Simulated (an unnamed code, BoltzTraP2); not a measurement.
# Band extrema and thermoelectric coefficients of Ga2AsP, part 2 of 4

Wanted: the gap, valleys, effective masses and constant-relaxation-time transport of Ga2AsP.

unnamed code; DFT PBEsol, scalar-relativistic, plane waves, PAW.

So far, gap on the ground-state mesh (eV): step 2 (a first look on a coarse mesh) 0.925; step 3 (relaxing cell and atoms, k-mesh 9×9×9, smearing width 0.02 eV) 0.956. The relaxed cell has a = 3.922, c = 19.224 Å (conventional setting).

## Step 4: Tight relaxation

The runs that follow take small differences, which need a base closer to rest than an ordinary relaxation gives.

The input, input.yaml:

```yaml
crystal:
  lattice:
    - [1.9611088833, 1.1322465752, 6.4080537912]
    - [-1.9611088833, 1.1322465752, 6.4080537912]
    - [0.0, -2.2644936498, 6.408053703]
  atoms:
    - { symbol: Ga, position: [0.0024982906, 0.0024982906, 0.0024982906] }
    - { symbol: Ga, position: [0.4974280254, 0.4974280254, 0.4974280254] }
    - { symbol: P, position: [0.3748859362, 0.3748859362, 0.3748859362] }
    - { symbol: As, position: [0.8751877478, 0.8751877478, 0.8751877478] }
kpoints:
  mp_grid: { grid: [9, 9, 9] }
hamiltonian:
  xc: pbesol
scf:
  occupations: { method: fixed }
output:
  forces: true
  stress: true
  eigenvalues: true
relax:
  adjacent_minimum: "off"
  f_tol: 0.001
  max_steps: 60
  cell: { stress_tol: 0.01 }
```

Run with:

```
dft run input.yaml --threads 2 --pin off --max-ram 5120MiB --backend cpu --events-out ev --progress --plain --runs-dir out
```

Numbers of over 12 decimals in the logs are rounded to 6 here.

Output:

```text
[...]
Crystal: 4 atoms, lattice volume = 85.373 Å³
Basis set: ecut = 420 eV, 1701 PW (Γ), FFT grids on a1−a3, a2−a3, a3, exchange–correlation on 54×54×96 points (8 copies of the dense FFT grid, shifted against one another)
Bands: 28, of which v1, the nominal top of the filled ones, is band 23 counted from 1 (22 counted from 0)
Symmetry: 6 space group operations
[...]
--- Relaxed structure (2 steps of the walk, 2 accepted, 1 SCFs on fresh bases) ---
[...]
cell:  # Å, volume = 85.3760 Å³
    - [1.961064, 1.132221, 6.408572]
    - [-1.961064, 1.132221, 6.408572]
    - [0, -2.264442, 6.408572]
  atoms:
    - { symbol: Ga, position: [0.00249574, 0.00249574, 0.00249574] }
    - { symbol: Ga, position: [0.497423, 0.497423, 0.497423] }
    - { symbol: P, position: [0.374885, 0.374885, 0.374885] }
    - { symbol: As, position: [0.875196, 0.875196, 0.875196] }
[key lines of the parts left out:]
SCF converged after 6 iterations
Free energy (F): -13040.877128 eV
Fermi energy:    7.682648 eV
P = ⅓ Tr σ = 0.0010 GPa (0.010 kbar)
```

Wall time 21 s (2 threads of Intel Xeon Platinum 8488C (Sapphire Rapids), shared host); peak memory 0.55 GiB.

Little changed from the start: no atom moved by 0.005 Å and no cell edge by 0.1 %.

This step gave:

* pressure: 9.75e-4 GPa
* gap on the ground-state mesh: 0.9554 eV
* direct gap on the ground-state mesh: 0.9554 eV

## Step 5: Bands over the whole zone

Transport needs the bands over the whole zone. They are solved at fixed density on 18×18×18 points, with empty bands.

The input, input.yaml:

```yaml
crystal:
  lattice:
    - [1.961064327, 1.1322208506, 6.4085722417]
    - [-1.961064327, 1.1322208506, 6.4085722417]
    - [0.0, -2.2644422006, 6.4085721535]
  atoms:
    - { symbol: Ga, position: [0.002495738, 0.002495738, 0.002495738] }
    - { symbol: Ga, position: [0.4974230338, 0.4974230338, 0.4974230338] }
    - { symbol: P, position: [0.3748854151, 0.3748854151, 0.3748854151] }
    - { symbol: As, position: [0.8751958131, 0.8751958131, 0.8751958131] }
kpoints:
  mp_grid: { grid: [9, 9, 9] }
  band_path:
    path:
      - [[0.0, 0.0, 0.0], [-0.5, -0.5, -0.5], [-0.5, -0.18747554, -0.81252446]]
      - [[-0.18747554, 0.18747554, -0.5], [0.0, 0.0, -0.5], [0.0, 0.0, 0.0], [0.0, 0.34373777, -0.34373777]]
      - [[-0.34373777, 0.0, -0.65626223], [-0.5, 0.0, -0.5], [0.0, 0.0, 0.0]]
    npoints: 8
hamiltonian:
  xc: pbesol
scf:
  occupations: { method: gaussian, width: 0.01 }
  n_extra_bands: 10
output:
  eigenvalues: true
  boltztrap: { nscf_kmesh: [18, 18, 18] }
checkpoint:
  read: start.run
  write: ck
  compress: false
  write_wavefunctions: false
  write_every: 100000
```

Output:

```text
Warning: checkpoint.read: basis.xc_grid differs: saved 2, current 1 (points along each axis for each point of the dense box; where the key is left out runs that use forces, runs that use the stress, dielectric runs by a finite field, finite-displacement phonons, runs of phonons.displacement_patterns under a GGA or a meta-GGA, phonons by method: dfpt, dielectric runs by the response, runs on support functions, runs on [...]
[...]
Crystal: 4 atoms, lattice volume = 85.376 Å³
Basis set: ecut = 420 eV, 1701 PW (Γ), FFT grids on a1−a3, a2−a3, a3
Bands: 33, of which v1, the nominal top of the filled ones, is band 23 counted from 1 (22 counted from 0)
Symmetry: 6 space group operations
[...]
k-points: 85 of 729 (time reversal used)
[...]
SCF iter   3: F=-13040.877125 eV  HF=-13040.877125 eV  |F-HF|=1.53e-10  |Δ(HF+E_count)|=  3.33e-10  Δρ=5.86e-7  dr2=1.16e-10  ethr=1.01e-12  ⟨swp⟩=1.8  Hψ=6924  notcnv=0
SCF 1 converged in 3 iterations: F = -13040.877125 eV  dr2 = 1.16e-10
[...]
NSCF: frozen V_eff on 59 k-points
[...]
SCF converged after 3 iterations
Free energy (F): -13040.877125 eV
[...]
Internal energy: -13040.877125 eV  (E = F + TS)
E sigma→0 (E₀):  -13040.877125 eV
Fermi energy:    8.160392 eV
[...]
--- Band table (eV; the first three rows and the last of 85) ---
  k-point 0: bands = [... 19 lower, 6.3689, 7.5697, 7.6826, 7.6826, 8.6381, 8.8831, 11.2951, 11.2951, ... 6 higher]
  k-point 1: bands = [... 19 lower, 6.1961, 6.3137, 7.3149, 7.3440, 9.5485, 9.8397, 11.1232, 11.7655, ... 6 higher]
  k-point 2: bands = [... 19 lower, 4.5859, 5.8299, 6.6368, 6.6957, 9.9879, 10.4042, 11.0905, 12.5528, ... 6 higher]
  k-point 84: bands = [... 19 lower, 5.6920, 6.2946, 6.4811, 7.1414, 9.8314, 10.4341, 11.3883, 12.1273, ... 6 higher]
```

The job ended after 38 s (2 threads; peak memory 0.98 GiB; 75 s of CPU time).

The electronic bands at the labelled points (eV, zero at the Fermi level of the run; v1 is the highest filled band, c1 the lowest empty one):

```
     point     v4     v3     v2     v1    c1    c2    c3    c4
         Γ  -1.79  -0.59  -0.48  -0.48  0.48  0.72  3.13  3.13
   halfway  -1.70  -1.70  -0.69  -0.69  0.75  1.45  3.46  3.46
         T  -1.55  -1.55  -0.94  -0.94  0.93  1.41  3.80  3.80
   halfway  -3.23  -3.13  -2.33  -2.04  2.19  2.38  3.17  3.48
        H2  -4.53  -4.27  -2.83  -2.63  1.87  2.05  4.57  4.96
jump to H0  -4.53  -4.27  -2.83  -2.63  1.87  2.05  4.57  4.96
   halfway  -4.37  -4.20  -3.06  -2.85  2.98  3.41  3.70  4.12
         L  -3.93  -3.79  -2.86  -2.39  1.44  1.91  4.15  4.22
   halfway  -3.97  -2.42  -1.74  -1.62  1.78  2.25  3.02  4.69
         Γ  -1.79  -0.59  -0.48  -0.48  0.48  0.72  3.13  3.13
   halfway  -4.28  -3.21  -2.72  -1.13  2.29  3.13  3.71  4.14
        S0  -4.68  -4.18  -2.96  -2.60  1.61  3.02  3.69  4.88
jump to S2  -4.68  -4.18  -2.96  -2.60  1.61  3.02  3.69  4.88
   halfway  -4.07  -3.12  -2.92  -2.04  1.11  1.85  2.45  3.65
         F  -3.31  -3.29  -1.71  -1.67  0.64  0.85  1.11  4.04
   halfway  -3.83  -2.68  -1.26  -1.19  1.14  1.66  4.03  4.05
         Γ  -1.79  -0.59  -0.48  -0.48  0.48  0.72  3.13  3.13
```

On this path the gap is direct, 0.96 eV, with the valence top at Γ and the conduction bottom at Γ.

## Step 6: Curvature at the band edges

Central differences along 13 directions give the curvature at each extremum. Two step lengths are used, which the caption names.

input.yaml, the sections that differ from step 5:

```yaml
kpoints:
  mp_grid: { grid: [9, 9, 9] }
output:
  eigenvalues: true
  eigenstates:
    kpoints:
      - [0.0, 0.0, 0.0]
      - [0.002496905, -0.002496905, 0.0]
      - [0.001441588, 0.001441588, -0.002883177]
      - [0.008159648, 0.008159648, 0.008159647]
      - [0.002784935, -0.000746221, -0.002038714]
      - [0.000746221, -0.002784935, 0.002038714]
      - [0.00753532, 0.004004164, 0.005769742]
      - [-0.004004164, -0.00753532, -0.005769742]
      [... 151 more points cut here ...]
# crystal, hamiltonian, scf, checkpoint: as in step 5
```

Output:

```text
[...]
Crystal: 4 atoms, lattice volume = 85.376 Å³
Basis set: ecut = 420 eV, 1701 PW (Γ), FFT grids on a1−a3, a2−a3, a3
Bands: 33, of which v1, the nominal top of the filled ones, is band 23 counted from 1 (22 counted from 0)
Symmetry: 6 space group operations
[...]
k-points: 85 of 729 (time reversal used)
[...]
SCF iter   3: F=-13040.877125 eV  HF=-13040.877125 eV  |F-HF|=1.53e-10  |Δ(HF+E_count)|=  3.33e-10  Δρ=5.86e-7  dr2=1.16e-10  ethr=1.01e-12  ⟨swp⟩=1.8  Hψ=6924  notcnv=0
SCF 1 converged in 3 iterations: F = -13040.877125 eV  dr2 = 1.16e-10
[...]
SCF converged after 3 iterations
Free energy (F): -13040.877125 eV
[...]
Internal energy: -13040.877125 eV  (E = F + TS)
E sigma→0 (E₀):  -13040.877125 eV
Fermi energy:    8.160392 eV
[...]
--- Band table (eV; the first three rows and the last of 85) ---
  k-point 0: bands = [... 19 lower, 6.3689, 7.5697, 7.6826, 7.6826, 8.6381, 8.8831, 11.2951, 11.2951, ... 6 higher]
  k-point 1: bands = [... 19 lower, 6.1961, 6.3137, 7.3149, 7.3440, 9.5485, 9.8397, 11.1232, 11.7655, ... 6 higher]
  k-point 2: bands = [... 19 lower, 4.5859, 5.8299, 6.6368, 6.6957, 9.9879, 10.4042, 11.0905, 12.5528, ... 6 higher]
  k-point 84: bands = [... 19 lower, 5.6920, 6.2946, 6.4811, 7.1414, 9.8314, 10.4341, 11.3883, 12.1273, ... 6 higher]
```

Run time: 16 s. Hardware: 2 threads; peak memory 0.55 GiB; 31 s of CPU time.

This step gave:

```
gap                             : 0.9554 eV
least direct gap at the extrema : 0.9554 eV
```

Principal masses from central differences at 0.008 and 0.03 1/Å; none where several bands meet, where no mass tensor could be fitted or where the gap at the point is too small for a parabola. Band extrema:

```
      band  point  k1    k2    k3  valleys in the zone  degeneracy  E - E_VBM (eV)  direct gap there (eV)  m1 (m_e)  m2 (m_e)  m3 (m_e)  DOS mass of one valley (m_e)  conductivity mass (m_e)  non-parabolicity (1/eV)
conduction      Γ   0     0     0                    1           1          0.9554                 0.9554    0.0753    0.0753    0.0878                        0.0793                   0.0791                      1.8
conduction      F   0  -0.5  -0.5                    3           1           1.114                  2.306     0.121     0.125      1.26                         0.268                    0.177                        -
   valence      Γ   0     0     0                    1           2               0                 0.9554         -         -         -                             -                        -                        -
```

Cartesian directions of the cell. Directional masses, by row:

```
      band  point  branch from the edge  offset from the edge (eV)  m along 100 (m_e)  m along 010 (m_e)  m along 001 (m_e)  m along 110 (m_e)  m along 101 (m_e)  m along 011 (m_e)  m along 111 (m_e)
conduction      Γ                     1                          0             0.0754             0.0754             0.0879             0.0754             0.0811             0.0811             0.0791
conduction      F                     1                          0              0.339              0.159              0.129               0.58              0.144              0.126              0.185
   valence      Γ                     1                          0              0.489              0.489              0.895              0.489               0.69               1.88              0.418
   valence      Γ                     2                          0              0.053              0.053              0.895              0.053             0.0997             0.0915             0.0817
   valence      Γ                     3                     0.1129              0.805              0.784             0.0545              0.795              0.101              0.101              0.143
```

Band alignment, in eV, zero at the valence-band maximum:

```
              energy (eV)
conduction Γ         0.95
conduction F         1.11
   valence Γ         0.00
   valence Γ         0.00
   valence Γ        -0.11
```

The refined gap is 0.955 eV, within a few meV of the value on the ground-state mesh.

(Part 2 of 4 ends here.)

[Launcher and loader lines and one remark on files are left out of these logs.]

[Logs are printed without paths, hosts, clocks, repeated set-up lines and the standing remarks that a program may print on its own settings, such as how far it seeks lower states.]

[Hosts, paths, dates, database ids (printed as entryN), source tags and the programs' standing remarks are cut or masked in the printed files.]
